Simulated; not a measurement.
# The vacancy V_O in ZnO (P6_3mc) at charge 0

How does the lattice of ZnO (P6_3mc) respond to V_O at charge 0, and which states lie at the filling edge? The model is a cell of 72 host atoms with 1 O taken out.

Method: plane-wave PAW DFT, r2SCAN; relaxation and single points of a defect supercell.

**1. Starting point**

The cell holds 71 atoms: 36 Zn and 35 O. Its edges and angles: a = 9.559 Å, b = 9.559 Å, c = 10.268 Å, α = 90.0°, β = 90.0°, γ = 120.0°. It derives from ZnO (space group P6_3mc). Nearest the centre at fractional (0.556, 0.444, 0.440): Zn30 at 1.94 Å, Zn61 at 1.94 Å, Zn37 at 1.94 Å, Zn33 at 1.95 Å, O28 at 3.16 Å, O59 at 3.16 Å, O35 at 3.16 Å, O32 at 3.16 Å.

Screening for the image-charge correction: ε∞ = (5.30, 5.30, 5.34), ε0 = (10.07, 10.07, 10.93), from a response run on this crystal (DFPT, PBEsol) at that run's own cell.

The relaxed host is scaled by −1.5 % along all axes; the dielectric constants are those of the unstrained host.

The cell's shortest repeat is 9.6 Å.

**2. Geometry, r2SCAN**

Random displacements of about 0.05 Å break the site symmetry at the start, so that the relaxation can reach a distorted minimum if there is one. Forces are taken at one point at (¼, ¼, ¼).

The input, q0.relax/input.yaml:

```yaml
crystal:
  lattice:
    - [9.55911618, 0.0, 0.0]
    - [-4.77955809, 8.27843745, 0.0]
    - [0.0, 0.0, 10.26805075]
  atoms:
    - { symbol: Zn, position: [0.22222222, 0.11111111, 0.25020876] }
    - { symbol: Zn, position: [0.11111111, 0.22222222, 0.00020876] }
    - { symbol: O, position: [0.22222222, 0.11111111, 0.43994624] }
    - { symbol: O, position: [0.11111111, 0.22222222, 0.18994624] }
    - { symbol: Zn, position: [0.22222222, 0.11111111, 0.75020876] }
    - { symbol: Zn, position: [0.11111111, 0.22222222, 0.50020876] }
    - { symbol: O, position: [0.22222222, 0.11111111, 0.93994624] }
    - { symbol: O, position: [0.11111111, 0.22222222, 0.68994624] }
    - { symbol: Zn, position: [0.22222222, 0.44444444, 0.25020876] }
    - { symbol: Zn, position: [0.11111111, 0.55555556, 0.00020876] }
    - { symbol: O, position: [0.22222222, 0.44444444, 0.43994624] }
    - { symbol: O, position: [0.11111111, 0.55555556, 0.18994624] }
    - { symbol: Zn, position: [0.22222222, 0.44444444, 0.75020876] }
    - { symbol: Zn, position: [0.11111111, 0.55555556, 0.50020876] }
    - { symbol: O, position: [0.22222222, 0.44444444, 0.93994624] }
    - { symbol: O, position: [0.11111111, 0.55555556, 0.68994624] }
    - { symbol: Zn, position: [0.22222222, 0.77777778, 0.25020876] }
    - { symbol: Zn, position: [0.11111111, 0.88888889, 0.00020876] }
    - { symbol: O, position: [0.22222222, 0.77777778, 0.43994624] }
    - { symbol: O, position: [0.11111111, 0.88888889, 0.18994624] }
    - { symbol: Zn, position: [0.22222222, 0.77777778, 0.75020876] }
    - { symbol: Zn, position: [0.11111111, 0.88888889, 0.50020876] }
    - { symbol: O, position: [0.22222222, 0.77777778, 0.93994624] }
    - { symbol: O, position: [0.11111111, 0.88888889, 0.68994624] }
    - { symbol: Zn, position: [0.55555556, 0.11111111, 0.25020876] }
    - { symbol: Zn, position: [0.44444444, 0.22222222, 0.00020876] }
    - { symbol: O, position: [0.55555556, 0.11111111, 0.43994624] }
    - { symbol: O, position: [0.44444444, 0.22222222, 0.18994624] }
    - { symbol: Zn, position: [0.55555556, 0.11111111, 0.75020876] }
    - { symbol: Zn, position: [0.44444444, 0.22222222, 0.50020876] }
    - { symbol: O, position: [0.55555556, 0.11111111, 0.93994624] }
    - { symbol: O, position: [0.44444444, 0.22222222, 0.68994624] }
    - { symbol: Zn, position: [0.55555556, 0.44444444, 0.25020876] }
    - { symbol: Zn, position: [0.44444444, 0.55555556, 0.00020876] }
    - { symbol: O, position: [0.44444444, 0.55555556, 0.18994624] }
    - { symbol: Zn, position: [0.55555556, 0.44444444, 0.75020876] }
    - { symbol: Zn, position: [0.44444444, 0.55555556, 0.50020876] }
    - { symbol: O, position: [0.55555556, 0.44444444, 0.93994624] }
    - { symbol: O, position: [0.44444444, 0.55555556, 0.68994624] }
    - { symbol: Zn, position: [0.55555556, 0.77777778, 0.25020876] }
    - { symbol: Zn, position: [0.44444444, 0.88888889, 0.00020876] }
    - { symbol: O, position: [0.55555556, 0.77777778, 0.43994624] }
    - { symbol: O, position: [0.44444444, 0.88888889, 0.18994624] }
    - { symbol: Zn, position: [0.55555556, 0.77777778, 0.75020876] }
    - { symbol: Zn, position: [0.44444444, 0.88888889, 0.50020876] }
    - { symbol: O, position: [0.55555556, 0.77777778, 0.93994624] }
    - { symbol: O, position: [0.44444444, 0.88888889, 0.68994624] }
    - { symbol: Zn, position: [0.88888889, 0.11111111, 0.25020876] }
    - { symbol: Zn, position: [0.77777778, 0.22222222, 0.00020876] }
    - { symbol: O, position: [0.88888889, 0.11111111, 0.43994624] }
    - { symbol: O, position: [0.77777778, 0.22222222, 0.18994624] }
    - { symbol: Zn, position: [0.88888889, 0.11111111, 0.75020876] }
    - { symbol: Zn, position: [0.77777778, 0.22222222, 0.50020876] }
    - { symbol: O, position: [0.88888889, 0.11111111, 0.93994624] }
    - { symbol: O, position: [0.77777778, 0.22222222, 0.68994624] }
    - { symbol: Zn, position: [0.88888889, 0.44444444, 0.25020876] }
    - { symbol: Zn, position: [0.77777778, 0.55555556, 0.00020876] }
    - { symbol: O, position: [0.88888889, 0.44444444, 0.43994624] }
    - { symbol: O, position: [0.77777778, 0.55555556, 0.18994624] }
    - { symbol: Zn, position: [0.88888889, 0.44444444, 0.75020876] }
    - { symbol: Zn, position: [0.77777778, 0.55555556, 0.50020876] }
    - { symbol: O, position: [0.88888889, 0.44444444, 0.93994624] }
    - { symbol: O, position: [0.77777778, 0.55555556, 0.68994624] }
    - { symbol: Zn, position: [0.88888889, 0.77777778, 0.25020876] }
    - { symbol: Zn, position: [0.77777778, 0.88888889, 0.00020876] }
    - { symbol: O, position: [0.88888889, 0.77777778, 0.43994624] }
    - { symbol: O, position: [0.77777778, 0.88888889, 0.18994624] }
    - { symbol: Zn, position: [0.88888889, 0.77777778, 0.75020876] }
    - { symbol: Zn, position: [0.77777778, 0.88888889, 0.50020876] }
    - { symbol: O, position: [0.88888889, 0.77777778, 0.93994624] }
    - { symbol: O, position: [0.77777778, 0.88888889, 0.68994624] }
  host:
    repeats: [3, 3, 2]
    atoms:
      - { symbol: Zn, position: [0.66666667, 0.33333333, 0.50041752] }
      - { symbol: Zn, position: [0.33333333, 0.66666667, 0.00041752] }
      - { symbol: O, position: [0.66666667, 0.33333333, 0.87989248] }
      - { symbol: O, position: [0.33333333, 0.66666667, 0.37989248] }
basis:
  ecutwfc: 500
  xc_grid: 2
hamiltonian:
  xc: r2scan
  pseudopotentials: { kind: paw, paw: { folder: soft_1 } }
kpoints:
  mp_grid: { grid: [1, 1, 1], shift: [0.25, 0.25, 0.25] }
scf:
  occupations: { method: fixed }
  max_iter: 60
output:
  forces: true
  charged_corrections:
    epsilon: [5.3, 5.3, 5.34]
    static_epsilon: [10.07, 10.07, 10.93]
    defect_position: [0.555556, 0.444444, 0.439946]
relax:
  f_tol: 0.02
  max_steps: 80
  random_displacement: { amplitude: 0.05, seed: 4399 }
checkpoint:
  write: "../q0.relax.run"
  compress: false
  write_wavefunctions: true
  write_every: 100000
```

The run is started by

```sh
$ dft run input.yaml --threads 4 --pin off --max-ram 15073MiB --backend cpu --events-out ev --progress --plain --runs-dir out
```

Numbers of over 12 decimals in the logs are rounded to 6 here.

The program printed:

```text
[... repeated set-up lines and file paths are left out, and long positions are rounded to six places ...]
Engine: dft, aarch64-unknown-linux-gnu
Pseudopotentials: kind: paw
Pseudopotential: Zn, paw, valence charge 12, recommended cutoff 500 eV (meta_gga), soft_1/Zn.paw
Pseudopotential: O, paw, valence charge 6, recommended cutoff 500 eV (meta_gga), soft_1/O.paw
Functional definition: r2SCAN
  parameter k0 = 0.174
  parameter k1 = 0.065
  parameter a1 = 4.9479
  exchange = r2scan_x(k0 = k0, k1 = k1, a1 = a1)
  correlation = r2scan_c
Crystal: 71 atoms, lattice volume = 812.558 Å³
Basis set: ecut = 500 eV, 20719 PW (Γ), exchange–correlation on 144×144×150 points (8 copies of the dense FFT grid, shifted against one another)
Bands: 392, of which v1, the nominal top of the filled ones, is band 321 counted from 1 (320 counted from 0)
Symmetry: 1 space group operations
k-points: 1
Non-local potential: Zn, projectors of the file, l = 0: 2, l = 1: 2, l = 2: 3, l = 3: 1
Non-local potential: O, projectors of the file, l = 0: 2, l = 1: 2, l = 2: 1
PAW form: soft (Blöchl's): semilocal exchange-correlation on the pseudo side does not see the compensation charge
PAW frozen core: Zn, regenerated for the run's functional (the file was generated under x = pbe(κ = 0.804, μ = 0.219515), c = pbe(β = 0.066725))
PAW frozen core: O, regenerated for the run's functional (the file was generated under x = pbe(κ = 0.804, μ = 0.219515), c = pbe(β = 0.066725))
PAW one-centre angular grid: Zn, 590 points (default); XC on 160 Gauss nodes
PAW one-centre angular grid: O, 302 points (default); XC on 160 Gauss nodes
Initial density: superposition of atomic densities (chi_scale 0.1, normalization cell, long waves kept (reshape's long-wave potential 0.40 eV rms))
Initial wavefunctions: pseudopotential atomic-orbital guess
Functional: x = r2scan, c = r2scan; τ floored in thin density (d = 2e-4 eV/Å³)
SCF iter   1: F=—  HF=-139662.610737 eV  |F-HF|=—  |Δ(HF+E_count)|=         —  Δρ=1.25e-1  dr2=6.82e1  dr2_τ=1.72e0  ethr=3.10e-3  ⟨swp⟩=5.0  Hψ=1434  notcnv=0  defer=68
preconditioner: auto → Resta (q_TF=auto, 2.623 Å⁻¹)  ε∞=5.8  [insulator: Δε(μ)=2.546 eV  Ē_g=15.028 eV  n_scr=236 (ndim 8)  ℏωp=33.0 eV  f_vac=0.000  ε∞_Penn≈5.8]
SCF iter   2: F=—  HF=-139646.258038 eV  |F-HF|=—  |Δ(HF+E_count)|=    1.64e1  Δρ=3.04e-2  dr2=7.23e0  dr2_τ=3.01e-1  ethr=3.10e-3  ⟨swp⟩=3.0  Hψ=723  notcnv=0  defer=68
SCF iter   3: F=—  HF=-139645.513892 eV  |F-HF|=—  |Δ(HF+E_count)|=   7.44e-1  Δρ=2.18e-2  dr2=3.41e0  dr2_τ=6.65e-2  ethr=1.13e-3  ⟨swp⟩=2.0  Hψ=717  notcnv=0  defer=68
SCF iter   4: F=—  HF=-139645.435202 eV  |F-HF|=—  |Δ(HF+E_count)|=   7.87e-2  Δρ=8.55e-3  dr2=3.26e-1  dr2_τ=1.03e-2  ethr=5.32e-4  ⟨swp⟩=3.0  Hψ=619  notcnv=0  defer=68
SCF iter   5: F=—  HF=-139645.614176 eV  |F-HF|=—  |Δ(HF+E_count)|=   1.79e-1  Δρ=3.63e-3  dr2=9.14e-2  dr2_τ=4.86e-3  ethr=5.07e-5  ⟨swp⟩=3.0  Hψ=718  notcnv=0  defer=69
SCF iter   6: F=—  HF=-139645.588765 eV  |F-HF|=—  |Δ(HF+E_count)|=   2.54e-2  Δρ=1.47e-3  dr2=9.21e-3  dr2_τ=1.10e-4  ethr=1.42e-5  ⟨swp⟩=2.0  Hψ=645  notcnv=0  defer=69
SCF iter   7: F=—  HF=-139645.592832 eV  |F-HF|=—  |Δ(HF+E_count)|=   4.07e-3  Δρ=5.55e-4  dr2=1.63e-3  dr2_τ=8.15e-5  ethr=1.43e-6  ⟨swp⟩=2.0  Hψ=646  notcnv=0  defer=69
SCF iter   8: F=—  HF=-139645.592521 eV  |F-HF|=—  |Δ(HF+E_count)|=   3.11e-4  Δρ=2.68e-4  dr2=3.46e-4  dr2_τ=7.29e-6  ethr=2.54e-7  ⟨swp⟩=2.0  Hψ=641  notcnv=0  defer=69
SCF iter   9: F=—  HF=-139645.592403 eV  |F-HF|=—  |Δ(HF+E_count)|=   1.17e-4  Δρ=5.38e-5  dr2=1.94e-5  dr2_τ=9.76e-7  ethr=5.39e-8  ⟨swp⟩=2.0  Hψ=613  notcnv=0  defer=69
SCF iter  10: F=-139645.592405 eV  HF=-139645.592411 eV  |F-HF|=5.76e-6  |Δ(HF+E_count)|=   7.22e-6  Δρ=3.64e-5  dr2=7.87e-6  dr2_τ=9.34e-7  ethr=1.56e-9  ⟨swp⟩=4.0  Hψ=1324  notcnv=0
SCF 1 converged in 10 iterations: F = -139645.592405 eV  dr2 = 7.87e-6
  greatest PAW one-centre occupation: 0.987 electrons in one spin orbital (limit 2), on the Zn atom at site 63 (counted from 0), in its partial waves of l = 2
relax step   1: F+E_penalty+E_count = -139645.59240481 eV  Δ(F+E_penalty+E_count) = +0.000e0 eV  max|allowed force component| = 1.224e0 eV/Å  Δτ_max = 0.0000 Å  (10 SCF iters, dr2 threshold 1.00e-5 eV, accepted)
[... the SCF cycles and remarks between the steps are left out from here to the last step ...]
relax step   2: F+E_penalty+E_count = -139646.81506208 eV  Δ(F+E_penalty+E_count) = -1.223e0 eV  max|allowed force component| = 7.416e-1 eV/Å  Δτ_max = 0.1459 Å  (6 SCF iters, dr2 threshold 9.36e-5 eV, accepted)
relax step   3: F+E_penalty+E_count = -139647.46924086 eV  Δ(F+E_penalty+E_count) = -6.542e-1 eV  max|allowed force component| = 4.359e-1 eV/Å  Δτ_max = 0.1949 Å  (7 SCF iters, dr2 threshold 3.44e-5 eV, accepted)
relax step   4: F+E_penalty+E_count = -139647.52167005 eV  Δ(F+E_penalty+E_count) = -5.243e-2 eV  max|allowed force component| = 4.347e-2 eV/Å  Δτ_max = 0.0447 Å  (6 SCF iters, dr2 threshold 6.56e-5 eV, accepted)
relax step   5: F+E_penalty+E_count = -139647.52167494 eV  Δ(F+E_penalty+E_count) = -4.881e-6 eV  max|allowed force component| = 4.275e-2 eV/Å  Δτ_max = 0.0000 Å  (5 SCF iters, accepted)
SCF iter   1: F=—  HF=-139647.520308 eV  |F-HF|=—  |Δ(HF+E_count)|=         —  Δρ=5.92e-4  dr2=1.26e-3  dr2_τ=1.15e-2  ethr=4.06e-6  ⟨swp⟩=5.0  Hψ=892  notcnv=0  defer=69
SCF iter   2: F=—  HF=-139647.521803 eV  |F-HF|=—  |Δ(HF+E_count)|=   1.50e-3  Δρ=3.11e-4  dr2=2.89e-4  dr2_τ=1.20e-5  ethr=1.96e-7  ⟨swp⟩=2.0  Hψ=751  notcnv=0  defer=69
SCF iter   3: F=—  HF=-139647.521837 eV  |F-HF|=—  |Δ(HF+E_count)|=   3.35e-5  Δρ=8.19e-5  dr2=2.84e-5  dr2_τ=2.64e-6  ethr=4.51e-8  ⟨swp⟩=2.0  Hψ=613  notcnv=0  defer=66
SCF iter   4: F=—  HF=-139647.522134 eV  |F-HF|=—  |Δ(HF+E_count)|=   2.98e-4  Δρ=3.41e-5  dr2=4.95e-6  dr2_τ=3.45e-7  ethr=4.42e-9  ⟨swp⟩=2.0  Hψ=613  notcnv=0  defer=65
SCF iter   5: F=—  HF=-139647.522134 eV  |F-HF|=—  |Δ(HF+E_count)|=   1.69e-7  Δρ=1.10e-5  dr2=8.47e-7  dr2_τ=4.09e-8  ethr=7.71e-10  ⟨swp⟩=2.0  Hψ=613  notcnv=0  defer=65
SCF iter   6: F=—  HF=-139647.522134 eV  |F-HF|=—  |Δ(HF+E_count)|=   3.39e-7  Δρ=5.90e-6  dr2=2.51e-7  dr2_τ=2.54e-8  ethr=1.32e-10  ⟨swp⟩=2.0  Hψ=648  notcnv=0  defer=65
SCF iter   7: F=-139647.522134 eV  HF=-139647.522134 eV  |F-HF|=2.04e-10  |Δ(HF+E_count)|=   3.76e-8  Δρ=1.53e-6  dr2=1.29e-8  dr2_τ=4.93e-10  ethr=1.56e-11  ⟨swp⟩=4.0  Hψ=1324  notcnv=0
SCF 6 converged in 7 iterations: F = -139647.522134 eV  dr2 = 1.29e-8
relax step   6: F+E_penalty+E_count = -139647.52213438 eV  Δ(F+E_penalty+E_count) = -4.594e-4 eV  max|allowed force component| = 1.400e-2 eV/Å  Δτ_max = 0.0062 Å  (7 SCF iters, accepted)
NSCF: frozen V_eff on 1 k-points
the band table was solved once a step of the walk had ended and its energy, with any forces and stress, was formed, with the checks that follow a solve (1518 applications of the Hamiltonian). They found nothing against the state; [...]
iter 1 solved again at ethr=1.99e-12 eV; its pass at ethr=3.10e-3 eV (dr2=1.28e-8 eV) is discarded
SCF iter   1: F=—  HF=-139647.522134 eV  |F-HF|=—  |Δ(HF+E_count)|=         —  Δρ=1.53e-6  dr2=1.28e-8  dr2_τ=4.92e-10  ethr=1.99e-12  ⟨swp⟩=2.0  Hψ=1409  notcnv=0
SCF iter   2: F=-139647.522134 eV  HF=-139647.522134 eV  |F-HF|=2.91e-10  |Δ(HF+E_count)|=   2.12e-9  Δρ=8.13e-7  dr2=5.09e-9  dr2_τ=1.35e-10  ethr=1.99e-12  ⟨swp⟩=3.0  Hψ=1002  notcnv=0
SCF 7 converged in 2 iterations: F = -139647.522134 eV  dr2 = 5.09e-9
NSCF: frozen V_eff on 1 k-points
the band table was solved once a step of the walk had ended and its energy, with any forces and stress, was formed, with the checks that follow a solve (1110 applications of the Hamiltonian). They found nothing against the state; [...]
SCF converged after 2 iterations
Free energy (F): -139647.522134 eV
Harris-Foulkes:  -139647.522134 eV  (|F-HF|=2.91e-10)
Internal energy: -139647.522134 eV  (E = F + TS)
E sigma→0 (E₀):  -139647.522134 eV
Fermi energy:    7.428911 eV
--- Per-component energies (eV) ---
  E_band       = 1140.173517
  E_kinetic    = 11209.554008
  E_local      = -78520.770420  (includes V_loc(G=0)·N_el)
  E_nonlocal   = 31755.309652
  E_hartree    = 29598.584669
  E_xc         = -4987.234464
  E_vxc        = -5401.883637  (∫ρ·V_xc dr)
  E_paw        = -74839.186034  (= ΣΔE_a)
  E_vpaw       = -17416.213754  (= ΣTr[D̂ρ^β])
  E_aug_tail   = 0.011639  (compensation charges beyond the density's cutoff)
  E_vtau       = 316.997106  (kinetic-family band-sum trace: ∫τ·v_τ [+ j·A + Jᵃ·Aᵃ] dr)
  E_ewald      = -53856.099039
  E_core_change = -7.692147  (= ΣΔE_core)
  E_smearing   = -0.000000  (= −TS)
  E_closure    = -0.000000  (closes the sum)
  Σ components = -139647.522134   (vs F -139647.522134, Δ=0.00e0)
--- Forces (eV/Å), atoms counted from 1 ---
  atom   1  Zn    -0.00304056    -0.00338581    -0.00186449
  atom   2  Zn    -0.00028161    -0.00089389    -0.00250897
  [... 25 atoms left out ...]
  atom  28  O     -0.00128796     0.00840622     0.01407855
  [... 1 atom left out ...]
  atom  30  Zn    -0.00160944    -0.00502413     0.00298830
  [... 1 atom left out ...]
  atom  32  O     -0.00027639     0.00644657    -0.01083015
  atom  33  Zn     0.00413200    -0.00108393    -0.00588955
  [... 1 atom left out ...]
  atom  35  O      0.00723388    -0.00473193     0.01362821
  [... 1 atom left out ...]
  atom  37  Zn    -0.00830906    -0.00018066     0.00238495
  [... 1 atom left out ...]
  atom  39  O      0.00618595    -0.00406974    -0.01137971
  [... 19 atoms left out ...]
  atom  59  O     -0.00513753    -0.00308716     0.00880924
  [... 1 atom left out ...]
  atom  61  Zn     0.00564072     0.00441357    -0.00086789
  [... 1 atom left out ...]
  atom  63  O     -0.00592694    -0.00414933    -0.01054270
  [... 8 atoms left out ...]
  max |Σ_I F_I| component: 5.03e-3 eV/Å
--- Band table (eV) ---
  k-point 0: bands = ["-11.7788", "-11.6480", "-11.6358", "-11.5854", [... 384 left out ...] "18.3517", "18.4201", "18.5197", "18.5886"]
--- Relaxed structure (6 steps of the walk, 6 accepted, 0 SCFs on fresh bases) ---
  F+E_penalty+E_count = -139647.52213438 eV   max|allowed force component| = 1.400e-2 eV/Å
  atoms:
    - { symbol: Zn, position: [0.221972, 0.110492, 0.251632] }
    - { symbol: Zn, position: [0.111094, 0.222395, -0.001290] }
    [... 25 atoms left out ...]
    - { symbol: O, position: [0.447516, 0.229288, 0.196205] }
    [... 1 atom left out ...]
    - { symbol: Zn, position: [0.458059, 0.250536, 0.491182] }
    [... 1 atom left out ...]
    - { symbol: O, position: [0.445436, 0.225481, 0.682010] }
    - { symbol: Zn, position: [0.554384, 0.443690, 0.280282] }
    [... 1 atom left out ...]
    - { symbol: O, position: [0.447452, 0.551151, 0.195826] }
    [... 1 atom left out ...]
    - { symbol: Zn, position: [0.457847, 0.540614, 0.491173] }
    [... 1 atom left out ...]
    - { symbol: O, position: [0.445355, 0.552975, 0.682110] }
    [... 19 atoms left out ...]
    - { symbol: O, position: [0.768911, 0.550555, 0.196446] }
    [... 1 atom left out ...]
    - { symbol: Zn, position: [0.747553, 0.540011, 0.491293] }
    [... 1 atom left out ...]
    - { symbol: O, position: [0.772933, 0.552822, 0.682122] }
    [... 8 atoms left out ...]
```

Run time: 3.7 min. Hardware: 4 threads of Arm Neoverse V2, shared host; peak memory 2.7 GiB; 14 min of CPU time.

The steps of the relaxation:

| step | energy less that of the first step (eV) | largest force component (eV/Å) |
| --- | --- | --- |
| 1 | 0.0000 | 1.2238 |
| 2 | -1.2227 | 0.7416 |
| 3 | -1.8768 | 0.4359 |
| 4 | -1.9293 | 0.0435 |
| 5 | -1.9293 | 0.0428 |
| 6 | -1.9297 | 0.0140 |

The atoms that moved most (Å, from the sites as typed, ahead of the random displacement, the mean shift of all atoms taken out):

| atom | dx | dy | dz | length |
| --- | --- | --- | --- | --- |
| Zn33 | -0.001 | 0.000 | 0.309 | 0.309 |
| Zn61 | -0.208 | -0.123 | -0.091 | 0.258 |
| Zn30 | 0.001 | 0.240 | -0.092 | 0.257 |
| Zn37 | 0.206 | -0.118 | -0.092 | 0.255 |
| O59 | -0.054 | -0.035 | 0.067 | 0.093 |
| O28 | 0.002 | 0.064 | 0.065 | 0.091 |
| O35 | 0.056 | -0.030 | 0.061 | 0.088 |
| O32 | 0.000 | 0.033 | -0.081 | 0.087 |

The largest force component ends at 0.0140 eV/Å, within the tolerance of 0.02 eV/Å. The energy fell by 1.93 eV, counted from the randomly displaced start.

Neighbours of the ideal centre at the end:

| atom | distance (Å) |
| --- | --- |
| Zn33 | 1.639 |
| Zn61 | 1.675 |
| Zn37 | 1.689 |
| Zn30 | 1.689 |
| O59 | 3.061 |
| O63 | 3.070 |
| O28 | 3.072 |
| O35 | 3.073 |
| O39 | 3.076 |
| O32 | 3.076 |
| O66 | 3.125 |
| O58 | 3.128 |

(Continued in part 2 of 2.)

[Logs are printed without paths, hosts, clocks, repeated set-up lines and the standing remarks that a program may print on its own settings, such as how far it seeks lower states.]

[Hosts, paths, dates, database ids (printed as entryN), source tags and the programs' standing remarks are cut or masked in the printed files.]

[A defect's name tells the site on which it was built; relaxed atoms can leave that site.]

[For some hosts the program warned that the k-mesh of the response run may be too coarse for force constants and the static dielectric constant; such warnings are not shown here.]
